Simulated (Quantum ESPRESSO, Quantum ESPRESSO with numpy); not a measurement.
# AgI: polar coupling, polarons and model mobilities, part 2 of 2

Aim: how strongly do carriers in AgI couple to the lattice, and what mobility can be expected?

Quantum ESPRESSO 7.5; DFT PBE, scalar-relativistic, plane waves, PseudoDojo norm-conserving pseudopotentials, table sr-pbe-0.4.1-standard.

So far, mean eps_0 (ions relaxed, fixed cell): step 6 (dynmat.x) 7.01.

The database entry behind the starting cell differs from later determinations by our own check (about 0.3 % short), so it need not match the best structure at ambient conditions.

**8. Models fed with these numbers**

The masses and dielectric data now enter closed formulas: Feynman's polaron for polar coupling, and, with the potentials and the stiffness, relaxation times for acoustic, polar and impurity scattering.

This step: DFT PBE, scalar-relativistic, plane waves, PseudoDojo norm-conserving pseudopotentials, table sr-pbe-0.4.1-standard (Quantum ESPRESSO with numpy post-processing).

This step gave:

```yaml
electron_hydrogenic_level: 46.2 meV, effective-mass donor or acceptor, conductivity mass and static constant
electron_bohr_radius: 22.2 Å
froehlich_estimate_of_the_gap_shift: -25.6 meV, zero-point, weak-coupling estimate
```

Parabolic valleys; elastic rates added, polar scattering with in-scattering (Rode's ladder). Electrons at 300 K, model:

| n = N_ionised (cm^-3) | mobility (cm²/Vs) | \|S\| (uV/K) | conductivity (S/cm) | power factor (uW/cm K²) |
| --- | --- | --- | --- | --- |
| 1.00e15 | 522 | 875 | 0.0836 | 0.0641 |
| 1.00e16 | 506 | 680 | 0.81 | 0.375 |
| 1.00e17 | 448 | 493 | 7.19 | 1.75 |
| 1.00e18 | 352 | 307 | 56.4 | 5.32 |
| 1.00e19 | 270 | 130 | 433 | 7.36 |
| 1.00e20 | 198 | 35 | 3170 | 3.93 |

Parabolic valleys; elastic rates added, polar scattering with in-scattering (Rode's ladder). Holes at 300 K, model:

| n = N_ionised (cm^-3) | mobility (cm²/Vs) | \|S\| (uV/K) | conductivity (S/cm) | power factor (uW/cm K²) |
| --- | --- | --- | --- | --- |
| 1.00e15 | 36.7 | 1181 | 0.00588 | 0.00821 |
| 1.00e16 | 36.4 | 984 | 0.0583 | 0.0565 |
| 1.00e17 | 34.9 | 790 | 0.558 | 0.349 |
| 1.00e18 | 30.2 | 604 | 4.84 | 1.76 |
| 1.00e19 | 23.8 | 412 | 38.1 | 6.46 |
| 1.00e20 | 22.3 | 206 | 357 | 15.2 |

Isotropic Froehlich model, one effective LO mode; binding, v, w, mass and radius near 0 K, while the mobility takes v and w at 300 K. Polarons, by row:

| carrier | Froehlich alpha | alpha hw (meV) | Feynman binding energy (meV) | v | w | model mass v²/w² (band masses) | radius (Å) | Hellwarth mobility at 300 K (cm²/Vs) |
| --- | --- | --- | --- | --- | --- | --- | --- | --- |
| electron | 0.485 | 7.54 | 7.62 | 3 | 2.89 | 1.08 | 141 | 490 |
| hole | 1.16 | 18.1 | 18.4 | 3.08 | 2.79 | 1.22 | 37.4 | 39 |

300 K, model. The mobility by carriers; values in cm²/Vs:

| carriers (cm^-3) | electron, mobility | hole, mobility |
| --- | --- | --- |
| 1.0e15 | 522 | 36.7 |
| 1.0e16 | 506 | 36.4 |
| 1.0e17 | 448 | 34.9 |
| 1.0e18 | 352 | 30.2 |
| 1.0e19 | 270 | 23.8 |
| 1.0e20 | 198 | 22.3 |

Models at n = N_ionised = 1e16 cm^-3; no intervalley or optical deformation scattering. The electron mobility by temperature; values in cm²/Vs:

| temperature (K) | Hellwarth polaron | acoustic | polar optical | impurity | total |
| --- | --- | --- | --- | --- | --- |
| 100 | 1320 | 72600 | 2160 | 9640 | 1280 |
| 150 | 834 | 39600 | 1060 | 14800 | 842 |
| 200 | 651 | 25700 | 760 | 20300 | 664 |
| 300 | 490 | 14000 | 552 | 32500 | 506 |
| 400 | 412 | 9110 | 464 | 45800 | 426 |
| 500 | 363 | 6520 | 412 | 60100 | 374 |
| 700 | 304 | 3930 | 347 | 91200 | 307 |

Models at n = N_ionised = 1e16 cm^-3; no intervalley or optical deformation scattering. Hole mobility against temperature; values in cm²/Vs:

| temperature (K) | Hellwarth polaron | acoustic | polar optical | impurity | total |
| --- | --- | --- | --- | --- | --- |
| 100 | 101 | 951 | 192 | 3400 | 132 |
| 150 | 64.5 | 518 | 93.4 | 5490 | 73.7 |
| 200 | 51 | 336 | 66.8 | 7770 | 53.2 |
| 300 | 39 | 183 | 48.5 | 12800 | 36.4 |
| 400 | 33.2 | 119 | 40.8 | 18500 | 28.4 |
| 500 | 29.5 | 85.1 | 36.2 | 24500 | 23.4 |
| 700 | 25 | 51.3 | 30.5 | 37800 | 17.4 |

Formulas: α = (e²/4πε₀ħ)(1/ε∞ − 1/ε₀)√(m/2ħω) with the density-of-states mass of one valley; Feynman's variational v and w at temperature (Ōsaka), with Hellwarth's mobility on the conductivity mass; acoustic rate ∝ D² kT g(E)/C; Brooks–Herring impurities; elastic rates added at each energy, and the polar term solved with its in-scattering on Rode's ladder of energies E ± ħω; hydrogenic level 13.6 eV · m/ε₀² on the conductivity mass.

The models took:

| Item | Value |
| --- | --- |
| masses from | DFT PBE, scalar-relativistic, plane waves, PseudoDojo norm-conserving pseudopotentials, table sr-pbe-0.4.1-standard  |
| coupling from | DFT PBE, scalar-relativistic, plane waves, PseudoDojo norm-conserving pseudopotentials, table sr-pbe-0.4.1-standard  |
| ε∞ | 5.475  |
| ε static | 7.015  |
| LO energy | 15.54 meV, effective (Hellwarth-Biaggio B) |
| longitudinal modulus | 44.5 GPa |
| potential reference | deepest semicore band  |
| electron DOS mass | 0.167 m_e, one valley and band |
| electron conductivity mass | 0.167 m_e |
| electron valleys or bands | 1  |
| electron deformation potential | 4.12 eV (0.5 at least) |
| hole DOS mass | 0.961 m_e, one valley and band |
| hole conductivity mass | 0.794 m_e |
| hole valleys or bands | 3  |
| hole deformation potential | 4.46 eV (0.5 at least) |

**9. Outcome**

```json
{"electron polaron": "α = 0.485, binding 7.62 meV, Hellwarth mobility (polar modes) 490 cm²/Vs at 300 K", "hole polaron": "α = 1.16, binding 18.4 meV, Hellwarth mobility (polar modes) 39 cm²/Vs at 300 K", "electron mobility, model, 300 K, 1e17 cm⁻³": "448 cm²/Vs", "hole mobility, model, 300 K, 1e17 cm⁻³": "34.9 cm²/Vs", "electron hydrogenic level": "46.2 meV, effective-mass donor or acceptor, conductivity mass and static constant", "electron bohr radius": "22.2 Å", "Fröhlich estimate of the gap shift": "-25.6 meV, zero-point, weak-coupling estimate"}
```

What this shows: The electron couples weakly to the polar modes (α under 1), and a band picture holds. The hole couples with intermediate strength, and forms a large polaron of raised mass. The continuum model cannot tell whether a carrier traps itself on a few atoms, as holes do in many halides and oxides. Two models stand side by side: the polaron model dresses the carrier and counts polar modes alone, while the relaxation-time model keeps the bare mass and adds acoustic and impurity scattering, so their mobilities need not agree. Hellwarth's formula also reads low where kT is well under the phonon energy, by about 3kT/2ħω. For electrons at 300 K and 1e16 cm⁻³ the polar optical scattering limits the model's mobility. For holes at 300 K and 1e16 cm⁻³ the polar optical scattering limits the model's mobility. These are closed-form models on parabolic, isotropic bands, good for trends. They leave out intervalley, optical deformation and piezoelectric scattering, so where polar coupling is weak the mobilities can be several times too high, for holes up to ten times. Semilocal functionals usually give gaps that are too small, and light masses that are too light along with them. Spin–orbit coupling is left out, which can shift and split bands of the heavier elements.

Wall times in the study that this comes from, which may hold more runs than are used here (PBE, AgI, 2 atoms, cutoff 82 Ry), on shared hosts:

| program | run | k-mesh | hardware | runs | wall time |
| --- | --- | --- | --- | --- | --- |
| Quantum ESPRESSO's pw.x | SCF | 8×8×8 | 4 MPI ranks of Arm Neoverse V2 | 1 | 14 s |
| Quantum ESPRESSO's pw.x | bands at fixed density | – | 4 MPI ranks of Arm Neoverse V2 | 1 | 24 s |
| Quantum ESPRESSO's ph.x | phonons by linear response | 8×8×8 | 4 MPI ranks of Arm Neoverse V2 | 1 | 6.2 min |
| Quantum ESPRESSO's dynmat.x | zone-centre modes, IR and Raman | 8×8×8 | 1 thread of Arm Neoverse V2 | 2 | 0.47 to 0.48 s each |

Each time is that of one step. Some steps read the files of earlier runs, which need not all be listed here.

[Launcher and loader lines and one remark on files are left out of these logs.]

[Logs are printed without paths, hosts, clocks, repeated set-up lines and the standing remarks that a program may print on its own settings, such as how far it seeks lower states.]

[Hosts, paths, dates, database ids (printed as entryN), source tags and the programs' standing remarks are cut or masked in the printed files.]
